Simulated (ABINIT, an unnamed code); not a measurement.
**Quasiparticle gap of AgBr (Bromargyrite) in ABINIT**

How does a plane-wave GW calculation on AgBr (Bromargyrite) run from the first input to the gap?

Program: ABINIT 10.8.3. Level of theory: PBE and many-body steps on it, plane waves. Results are calculated unless marked as measured.

## 1. The starting structure

The structure is cubic, space group Fm-3m (No. 225). The conventional cell has a = 5.774 Å, b = 5.774 Å, c = 5.774 Å, α = 90.00°, β = 90.00°, γ = 90.00°. Ag has 6 Br at 2.89 Å nearest. Br has 6 Ag at 2.89 Å nearest. Farther neighbours and most contacts between anions are not listed.

The cell and positions come from the Crystallography Open Database and are kept as given unless a step says otherwise.

## 2. Ground state

This step: ABINIT 10.8.3; DFT, PBE, plane waves, norm-conserving pseudopotentials.

The ground-state density comes first.

run.abi reads:

```
acell 3*1.0 Angstrom
rprim 
  0.000000000000 2.887250000000 2.887250000000
  2.887250000000 0.000000000000 2.887250000000
  2.887250000000 2.887250000000 0.000000000000
ntypat 2
znucl 47 35
natom 2
typat 1 2
xred 
  0.000000000000 0.000000000000 0.000000000000
  0.500000000000 0.500000000000 0.500000000000
pp_dirpath "pseudos"
pseudos "Ag.upf, Br.upf"
ecut 37
ngkpt 6 6 6
nshiftk 1
shiftk 0 0 0
kptopt 1
chksymbreak 0
nband 18
occopt 1
tolvrs 1e-10
nstep 60
prtwf 0
optforces 0
optstress 0
indata_prefix "in"
outdata_prefix "out"
tmpdata_prefix "tmp"
```

Command:

```console
> OMP_NUM_THREADS=1 mpirun -n 8 abinit run.abi > log
```

Numbers of over 12 decimals in the logs are rounded to 6 here.

What it wrote:

```text
.Version 10.8.3 of ABINIT. v10.8.2 released Aug 2026.

 Symmetries : space group Fm -3 m (#225); Bravais cF (face-center cubic)
================================================================================
 Values of the parameters that define the memory need of the present run
     intxc =       0    ionmov =       0      iscf =       7    lmnmax =       6
     lnmax =       6     mgfft =      45  mpssoang =       3    mqgrid =    3001
     natom =       2  nloc_mem =       1    nspden =       1   nspinor =       1
    nsppol =       1      nsym =      48    n1xccc =    2501    ntypat =       2
    occopt =       1   xclevel =       2
-    mband =          18        mffmem =           1         mkmem =           2
       mpw =        3515          nfft =       91125          nkpt =          16
================================================================================
  Rough estimation (10% accuracy) of disk space for files :
================================================================================

--------------------------------------------------------------------------------
------------- Echo of variables that govern the present computation ------------
--------------------------------------------------------------------------------
 -outvars: echo values of preprocessed input variables --------
            acell      1.8897261259E+00  1.8897261259E+00  1.8897261259E+00 Bohr

      chksymbreak           0
             ecut      3.70000000E+01 Hartree
-          fftalg         312

              ixc     -101130
              kpt      0.00000000E+00  0.00000000E+00  0.00000000E+00
                       1.66666667E-01  0.00000000E+00  0.00000000E+00
                       3.33333333E-01  0.00000000E+00  0.00000000E+00
                       5.00000000E-01  0.00000000E+00  0.00000000E+00
                       1.66666667E-01  1.66666667E-01  0.00000000E+00
                       3.33333333E-01  1.66666667E-01  0.00000000E+00
                       5.00000000E-01  1.66666667E-01  0.00000000E+00
                      -3.33333333E-01  1.66666667E-01  0.00000000E+00
                      -1.66666667E-01  1.66666667E-01  0.00000000E+00
   [... 5 further rows ...]
                      -3.33333333E-01  3.33333333E-01  1.66666667E-01
                      -3.33333333E-01  5.00000000E-01  1.66666667E-01
         kptrlatt        6    0    0      0    6    0      0    0    6
          kptrlen      4.62966435E+01
P           mkmem           2
            natom           2
            nband          18
            ngfft          45      45      45
             nkpt          16
            nstep          60
             nsym          48
           ntypat           2
              occ      2.000000  2.000000  2.000000  2.000000  2.000000  2.000000
                       2.000000  2.000000  2.000000  2.000000  2.000000  2.000000
                       2.000000  0.000000  0.000000  0.000000  0.000000  0.000000
        optforces           0
        optstress           0
            prtwf           0
            rprim      0.0000000000E+00  2.8872500000E+00  2.8872500000E+00
[...]
spgroup         225

           tolvrs      1.00000000E-10

             xred      0.0000000000E+00  0.0000000000E+00  0.0000000000E+00
[...]
znucl       47.00000   35.00000

================================================================================

 chkinp: Checking input parameters for consistency.

================================================================================
== DATASET  1 ==================================================================
-   mpi_nproc: 8, omp_nthreads: 1 (-1 if OMP is not activated)

--- !DatasetInfo
iteration_state: {dtset: 1, }
dimensions: {natom: 2, nkpt: 16, mband: 18, nsppol: 1, nspinor: 1, nspden: 1, mpw: 3515, }
cutoff_energies: {ecut:  37.0, pawecutdg:  -1.0, }
electrons: {nelect:   2.60000000E+01, charge:   0.00000000E+00, occopt:   1.00000000E+00, tsmear:   1.00000000E-02, }

 Real(R)+Recip(G) space primitive vectors, cartesian coordinates (Bohr,Bohr^-1):
 R(1)=  0.0000000  5.4561118  5.4561118  G(1)= -0.0916404  0.0916404  0.0916404
 R(2)=  5.4561118  0.0000000  5.4561118  G(2)=  0.0916404 -0.0916404  0.0916404
 R(3)=  5.4561118  5.4561118  0.0000000  G(3)=  0.0916404  0.0916404 -0.0916404
 Unit cell volume ucvol=  3.2484768E+02 bohr^3
 Angles (23,13,12)=  6.00000000E+01  6.00000000E+01  6.00000000E+01 degrees

 getcut: wavevector=  0.0000  0.0000  0.0000  ngfft=  45  45  45
         ecut(hartree)=     37.000   => boxcut(ratio)=   2.08252

--- Pseudopotential description ------------------------------------------------
- Ag Generated using ONCVPSP code by D. R. Hamann
- 47.00000  19.00000  171031                  znucl, zion, pspdat
12 -101130 2 -1 1538                          pspcod,pspxc,lmax,lloc,mmax
     nproj     2     2     2
  pspatm : epsatm=   27.55768671
         --- l  ekb(1:nproj) -->
[...]
pspatm: atomic psp has been read  and splines computed

- Br Generated using ONCVPSP code by D. R. Hamann
- 35.00000   7.00000  171031                  znucl, zion, pspdat
12 -101130 2 -1 1098                          pspcod,pspxc,lmax,lloc,mmax
     nproj     2     2     2
  pspatm : epsatm=   11.64859065
         --- l  ekb(1:nproj) -->
[...]
2    2.589748    0.385882
 pspatm: atomic psp has been read  and splines computed

   1.01936321E+03                                ecore*ucvol(ha*bohr**3)
--------------------------------------------------------------------------------

_setup2: Arith. and geom. avg. npw (full set) are    3492.727    3492.710

================================================================================

--- !BeginCycle
iteration_state: {dtset: 1, }
solver: {iscf: 7, nstep: 60, nline: 4, wfoptalg: 0, }
tolerances: {tolvrs: 1.00E-10, }

     iter   Etot(hartree)      deltaE(h)  residm     vres2
 ETOT  1  -170.55367081920    -1.706E+02 2.277E-01 8.928E+01
 ETOT  2  -170.77179972359    -2.181E-01 5.234E-02 2.577E+01
 ETOT  3  -170.77456752245    -2.768E-03 9.878E-03 8.805E-01
 ETOT  4  -170.77474853044    -1.810E-04 2.697E-04 1.035E-01
 ETOT  5  -170.77475412196    -5.592E-06 2.135E-04 3.543E-03
 ETOT  6  -170.77475429011    -1.681E-07 1.401E-04 5.676E-04
 ETOT  7  -170.77475433908    -4.897E-08 1.123E-04 8.952E-07
 ETOT  8  -170.77475433915    -7.617E-11 6.452E-05 1.690E-08
 ETOT  9  -170.77475433914     1.262E-11 5.126E-05 9.343E-11

 At SCF step    9       vres2   =  9.34E-11 < tolvrs=  1.00E-10 =>converged.

--- !ResultsGS
iteration_state: {dtset: 1, }
comment   : Summary of ground state results
lattice_vectors:
- [  0.0000000,   5.4561118,   5.4561118, ]
- [  5.4561118,   0.0000000,   5.4561118, ]
- [  5.4561118,   5.4561118,   0.0000000, ]
lattice_lengths: [   7.71611,    7.71611,    7.71611, ]
lattice_angles: [ 60.000,  60.000,  60.000, ] # degrees, (23, 13, 12)
lattice_volume:   3.2484768E+02
convergence: {deltae:  1.262E-11, res2:  9.343E-11, residm:  5.126E-05, diffor:  0.000E+00, }
etotal    :  -1.70774754E+02
entropy   :   0.00000000E+00
fermie    :   1.71325998E-01
cartesian_stress_tensor: null
pressure_GPa: null
xred      :
- [  0.0000E+00,   0.0000E+00,   0.0000E+00, Ag]
- [  5.0000E-01,   5.0000E-01,   5.0000E-01, Br]
cartesian_forces: null
force_length_stats: {min: null, max: null, mean: null, }

 Integrated electronic density in atomic spheres:
 ------------------------------------------------
 Atom  Sphere_radius  Integrated_density
    1        2.00000         16.40320830
    2        2.00000          4.19234767
================================================================================

 ----iterations are completed or convergence reached----

 Mean square residual over all n,k,spin=   17.826E-08; max=  51.263E-06
 reduced coordinates (array xred) for    2 atoms
       0.000000000000      0.000000000000      0.000000000000
       0.500000000000      0.500000000000      0.500000000000
 rms dE/dt=  0.0000E+00; max dE/dt=  0.0000E+00; dE/dt below (all hartree)
    1       0.000000000000      0.000000000000      0.000000000000
    2       0.000000000000      0.000000000000      0.000000000000

 cartesian coordinates (angstrom) at end:
    1      0.000000     0.000000     0.000000
    2      2.887250     2.887250     2.887250
 length scales=  1.889726125908  1.889726125908  1.889726125908 bohr
              =  1.000000000000  1.000000000000  1.000000000000 angstroms
 prteigrs : about to open file out_EIG
 Fermi (or HOMO) energy (hartree) =   0.17133   Average Vxc (hartree)=  -0.36970
 Eigenvalues (hartree) for nkpt=  16  k points:
 kpt#   1, nband= 18, wtk=  0.00463, kpt=  0.0000  0.0000  0.0000 (reduced coord)
  -3.13926   -1.79869   -1.79869   -1.79869   -0.37877    0.07132    0.07132    0.07132
   0.07133    0.07133    0.10269    0.10269    0.10269    0.19618    0.53633    0.53633
   0.53633    0.58355
 prteigrs : prtvol=0 or 1, do not print more k-points.

--- !EnergyTerms
iteration_state     : {dtset: 1, }
comment             : Components of total free energy in Hartree
kinetic             :  5.76890731150913E+01
hartree             :  5.25853306808621E+01
xc                  : -2.83645811271827E+01
Ewald energy        : -9.94143125350049E+01
psp_core            :  3.13797289705744E+00
local_psp           : -1.56571385305270E+02
non_local_psp       :  1.63147935305957E-01
total_energy        : -1.70774754339141E+02
total_energy_eV     : -4.64701780138489E+03
band_energy         : -1.66197525756750E+01

== END DATASET(S) ==============================================================
================================================================================

 -outvars: echo values of variables after computation  --------
           etotal     -1.7077475434E+02
            nband          18
             nkpt          16
          spgroup         225
 [... the other variables as echoed above ...]

 Calculation completed.
```

Wall time 6.8 s (8 MPI ranks of Arm Neoverse V2, shared host); peak memory 0.61 GiB; 53 s of CPU time.

Numbers from this step:

```yaml
total_energy: -4647.0178 eV
gap: 0.6762 eV
k_of_the_valence_top: 0.5, 0, 0
k_of_the_conduction_bottom: 0, 0, 0
least_direct_gap: 2.544 eV
```

The gap is indirect, with the least direct gap 1.87 eV higher.

## 3. Bands along the symmetry lines

The cheap functional maps the bands first; the places of the edges decide which points the dearer methods must see.

run.abi reads:

```
acell 3*1.0 Angstrom
rprim 
  0.000000000000 2.887250000000 2.887250000000
  2.887250000000 0.000000000000 2.887250000000
  2.887250000000 2.887250000000 0.000000000000
ntypat 2
znucl 47 35
natom 2
typat 1 2
xred 
  0.000000000000 0.000000000000 0.000000000000
  0.500000000000 0.500000000000 0.500000000000
pp_dirpath "pseudos"
pseudos "Ag.upf, Br.upf"
ecut 37
iscf -2
irdden 1
kptopt 0
nkpt 50
kpt 
  0.00000000 0.00000000 0.00000000
  0.06250000 0.00000000 0.06250000
  0.12500000 0.00000000 0.12500000
  0.18750000 0.00000000 0.18750000
  0.25000000 0.00000000 0.25000000
  0.31250000 0.00000000 0.31250000
  0.37500000 0.00000000 0.37500000
  0.43750000 0.00000000 0.43750000
  0.50000000 0.00000000 0.50000000
  0.51562500 0.03125000 0.51562500
  0.53125000 0.06250000 0.53125000
  0.54687500 0.09375000 0.54687500
  0.56250000 0.12500000 0.56250000
  0.57812500 0.15625000 0.57812500
  0.59375000 0.18750000 0.59375000
  0.60937500 0.21875000 0.60937500
  0.62500000 0.25000000 0.62500000
  0.37500000 0.37500000 0.75000000
  0.32812500 0.32812500 0.65625000
  0.28125000 0.28125000 0.56250000
  0.23437500 0.23437500 0.46875000
  0.18750000 0.18750000 0.37500000
  0.14062500 0.14062500 0.28125000
  0.09375000 0.09375000 0.18750000
  0.04687500 0.04687500 0.09375000
  0.00000000 0.00000000 0.00000000
  0.06250000 0.06250000 0.06250000
  0.12500000 0.12500000 0.12500000
  0.18750000 0.18750000 0.18750000
  0.25000000 0.25000000 0.25000000
  0.31250000 0.31250000 0.31250000
  0.37500000 0.37500000 0.37500000
  0.43750000 0.43750000 0.43750000
  0.50000000 0.50000000 0.50000000
  0.50000000 0.46875000 0.53125000
  0.50000000 0.43750000 0.56250000
  0.50000000 0.40625000 0.59375000
  0.50000000 0.37500000 0.62500000
  0.50000000 0.34375000 0.65625000
  0.50000000 0.31250000 0.68750000
  0.50000000 0.28125000 0.71875000
  0.50000000 0.25000000 0.75000000
  0.50000000 0.21875000 0.71875000
  0.50000000 0.18750000 0.68750000
  0.50000000 0.15625000 0.65625000
  0.50000000 0.12500000 0.62500000
  0.50000000 0.09375000 0.59375000
  0.50000000 0.06250000 0.56250000
  0.50000000 0.03125000 0.53125000
  0.50000000 0.00000000 0.50000000
istwfk *1
nband 20
nbdbuf 2
tolwfr 1e-08
nstep 40
prtwf 0
prtvol 0
indata_prefix "in"
outdata_prefix "out"
tmpdata_prefix "tmp"
```

What it wrote:

```text
.Version 10.8.3 of ABINIT. v10.8.2 released Aug 2026.

 Symmetries : space group Fm -3 m (#225); Bravais cF (face-center cubic)
[... echo of the input left out ...]
== DATASET  1 ==================================================================
-   mpi_nproc: 8, omp_nthreads: 1 (-1 if OMP is not activated)

--- !DatasetInfo
iteration_state: {dtset: 1, }
dimensions: {natom: 2, nkpt: 50, mband: 20, nsppol: 1, nspinor: 1, nspden: 1, mpw: 3523, }
cutoff_energies: {ecut:  37.0, pawecutdg:  -1.0, }
electrons: {nelect:   2.60000000E+01, charge:   0.00000000E+00, occopt:   1.00000000E+00, tsmear:   1.00000000E-02, }

 Real(R)+Recip(G) space primitive vectors, cartesian coordinates (Bohr,Bohr^-1):
 R(1)=  0.0000000  5.4561118  5.4561118  G(1)= -0.0916404  0.0916404  0.0916404
 R(2)=  5.4561118  0.0000000  5.4561118  G(2)=  0.0916404 -0.0916404  0.0916404
 R(3)=  5.4561118  5.4561118  0.0000000  G(3)=  0.0916404  0.0916404 -0.0916404
 Unit cell volume ucvol=  3.2484768E+02 bohr^3
 Angles (23,13,12)=  6.00000000E+01  6.00000000E+01  6.00000000E+01 degrees

 getcut: wavevector=  0.0000  0.0000  0.0000  ngfft=  45  45  45
         ecut(hartree)=     37.000   => boxcut(ratio)=   2.08252

--- Pseudopotential description ------------------------------------------------
- Ag Generated using ONCVPSP code by D. R. Hamann
- 47.00000  19.00000  171031                  znucl, zion, pspdat
12 -101130 2 -1 1538                          pspcod,pspxc,lmax,lloc,mmax
     nproj     2     2     2
  pspatm : epsatm=   27.55768671
         --- l  ekb(1:nproj) -->
             0    9.557566   -0.414742
             1    3.443234   -0.133519
             2   -1.597169   -0.391124
 pspatm: atomic psp has been read  and splines computed

- Br Generated using ONCVPSP code by D. R. Hamann
- 35.00000   7.00000  171031                  znucl, zion, pspdat
12 -101130 2 -1 1098                          pspcod,pspxc,lmax,lloc,mmax
     nproj     2     2     2
  pspatm : epsatm=   11.64859065
         --- l  ekb(1:nproj) -->
[...]
pspatm: atomic psp has been read  and splines computed

--------------------------------------------------------------------------------

================================================================================
 prteigrs : about to open file out_EIG
 Non-SCF case, kpt    1 (  0.00000  0.00000  0.00000), residuals and eigenvalues=
  2.55E-09  1.16E-09  1.69E-09  6.89E-09  1.71E-09  2.91E-09  9.78E-09  9.93E-09
  5.41E-09  7.74E-09  4.62E-09  8.12E-09  6.66E-09  7.12E-10  4.94E-09  7.58E-09
  2.75E-09  7.04E-09  8.50E-09  2.22E-09
 -3.1393E+00 -1.7987E+00 -1.7987E+00 -1.7987E+00 -3.7877E-01  7.1318E-02
  7.1318E-02  7.1318E-02  7.1331E-02  7.1331E-02  1.0269E-01  1.0269E-01
  1.0269E-01  1.9618E-01  5.3632E-01  5.3632E-01  5.3632E-01  5.8355E-01
  6.0253E-01  6.0253E-01
 Non-SCF case, kpt    2 (  0.06250  0.00000  0.06250), residuals and eigenvalues=
[...]
6.0453E-01  6.1555E-01
 Non-SCF case, kpt    3 (  0.12500  0.00000  0.12500), residuals and eigenvalues=
[...]
7.86E-09  6.35E-09  4.00E-06  4.30E-05
[...]
6.4412E-01  6.4481E-01
[...]
Non-SCF case, kpt   49 (  0.50000  0.03125  0.53125), residuals and eigenvalues=
[...]
7.1649E-01  7.2088E-01
 Non-SCF case, kpt   50 (  0.50000  0.00000  0.50000), residuals and eigenvalues=
[...]
6.1753E-02  7.0441E-02  7.0441E-02  7.6982E-02  8.5740E-02  8.5740E-02
  8.9025E-02  2.3161E-01  4.3198E-01  5.0194E-01  5.7441E-01  5.7441E-01
  7.1947E-01  7.1977E-01

--- !ResultsGS
iteration_state: {dtset: 1, }
comment   : Summary of ground state results
lattice_vectors:
- [  0.0000000,   5.4561118,   5.4561118, ]
- [  5.4561118,   0.0000000,   5.4561118, ]
- [  5.4561118,   5.4561118,   0.0000000, ]
lattice_lengths: [   7.71611,    7.71611,    7.71611, ]
lattice_angles: [ 60.000,  60.000,  60.000, ] # degrees, (23, 13, 12)
lattice_volume:   3.2484768E+02
convergence: {deltae:  0.000E+00, res2:  0.000E+00, residm:  9.983E-09, diffor:  0.000E+00, }
etotal    :  -1.70774754E+02
entropy   :   0.00000000E+00
fermie    :   1.71325998E-01
cartesian_stress_tensor: null
pressure_GPa: null
xred      :
- [  0.0000E+00,   0.0000E+00,   0.0000E+00, Ag]
- [  5.0000E-01,   5.0000E-01,   5.0000E-01, Br]
cartesian_forces: null
force_length_stats: {min: null, max: null, mean: null, }

 Integrated electronic density in atomic spheres:
 ------------------------------------------------
 Atom  Sphere_radius  Integrated_density
[...]
================================================================================

 ----iterations are completed or convergence reached----

 Mean square residual over all n,k,spin=   45.901E-10; max=  99.828E-10
 reduced coordinates (array xred) for    2 atoms
       0.000000000000      0.000000000000      0.000000000000
       0.500000000000      0.500000000000      0.500000000000

 cartesian coordinates (angstrom) at end:
[...]
length scales=  1.889726125908  1.889726125908  1.889726125908 bohr
              =  1.000000000000  1.000000000000  1.000000000000 angstroms
 prteigrs : about to open file out_EIG
 Eigenvalues (hartree) for nkpt=  50  k points:
 kpt#   1, nband= 20, wtk=  1.00000, kpt=  0.0000  0.0000  0.0000 (reduced coord)
[...]
kpt#   2, nband= 20, wtk=  1.00000, kpt=  0.0625  0.0000  0.0625 (reduced coord)
[...]
kpt#   3, nband= 20, wtk=  1.00000, kpt=  0.1250  0.0000  0.1250 (reduced coord)
[...]
kpt#  49, nband= 20, wtk=  1.00000, kpt=  0.5000  0.0313  0.5313 (reduced coord)
[...]
0.56817    0.57582    0.71649    0.72088
 kpt#  50, nband= 20, wtk=  1.00000, kpt=  0.5000  0.0000  0.5000 (reduced coord)
  -3.13926   -1.79875   -1.79872   -1.79872   -0.36207    0.01888    0.06175    0.07044
   0.07044    0.07698    0.08574    0.08574    0.08902    0.23161    0.43198    0.50194
   0.57441    0.57441    0.71947    0.71977

== END DATASET(S) ==============================================================
================================================================================

 -outvars: echo values of variables after computation  --------
            nband          20
             nkpt          50
          spgroup         225
 [... the other variables as echoed above ...]

 Calculation completed.
```

Elapsed: 10 s, on 8 MPI ranks; peak memory 0.54 GiB; 81 s of CPU time.

Numbers from this step:

| Item | Value |
| --- | --- |
| gap | 0.6762 eV |
| k of the valence top | 0.5, 0.5, 0.5 |
| k of the conduction bottom | 0, 0, 0 |
| least direct gap | 2.544 eV |

The gap is 0.676 eV, as in the run before at this level.

Electronic bands along the path, in eV, zero at the top of the highest filled band:

```
    point  band 10  band 11  band 12  band 13  band 14  band 15  band 16  band 17
        Γ    -2.72    -1.87    -1.87    -1.87     0.68     9.93     9.93     9.93
  halfway    -2.64    -1.81    -1.81    -1.60     3.25     6.69     7.86     9.48
        X    -2.57    -2.33    -2.33    -2.24     1.64     7.09     9.00    10.97
  halfway    -2.34    -2.28    -2.08    -1.93     2.05     7.09     8.75    10.34
        U    -2.38    -2.16    -1.97    -1.17     2.98     6.84     8.21     9.15
jump to K    -2.38    -2.16    -1.97    -1.17     2.98     6.84     8.21     9.15
  halfway    -2.49    -2.00    -1.74    -0.20     3.75     6.49     7.50     7.83
        Γ    -2.72    -1.87    -1.87    -1.87     0.68     9.93     9.93     9.93
  halfway    -2.58    -2.25    -0.74    -0.74     2.86     7.17     8.25     8.25
        L    -2.43    -2.10     0.00     0.00     3.79     6.49     6.81     6.81
  halfway    -2.42    -2.14    -1.17    -0.59     4.48     5.27     7.84     7.90
        W    -2.32    -2.23    -2.23    -1.48     3.76     7.15     7.68     7.68
  halfway    -2.33    -2.33    -2.27    -1.72     2.47     7.18     8.53     9.07
        X    -2.57    -2.33    -2.33    -2.24     1.64     7.09     9.00    10.97
```

(Continued in part 2 of 2.)

[Paths, hosts, dates, memory and timing lines, banners, echoed tables and standing remarks are left out of the program output.]

[Logs are printed without paths, hosts, clocks, repeated set-up lines and the standing remarks that a program may print on its own settings, such as how far it seeks lower states.]

[Runs of the session that timed out or met a known fault of the program may be left out.]

[Hosts, paths, dates, database ids (printed as entryN), source tags and the programs' standing remarks are cut or masked in the printed files.]

[G0W0 gaps are taken among the corrected bands and points alone; a level outside them can change the order at an edge.]

[Where the unnamed code stands beside ABINIT at settings called matched, ABINIT's density can come from a denser mesh and the files from another edition; pairs whose starting gaps differed by over 0.03 eV were left out, so agreement reads better than it is.]
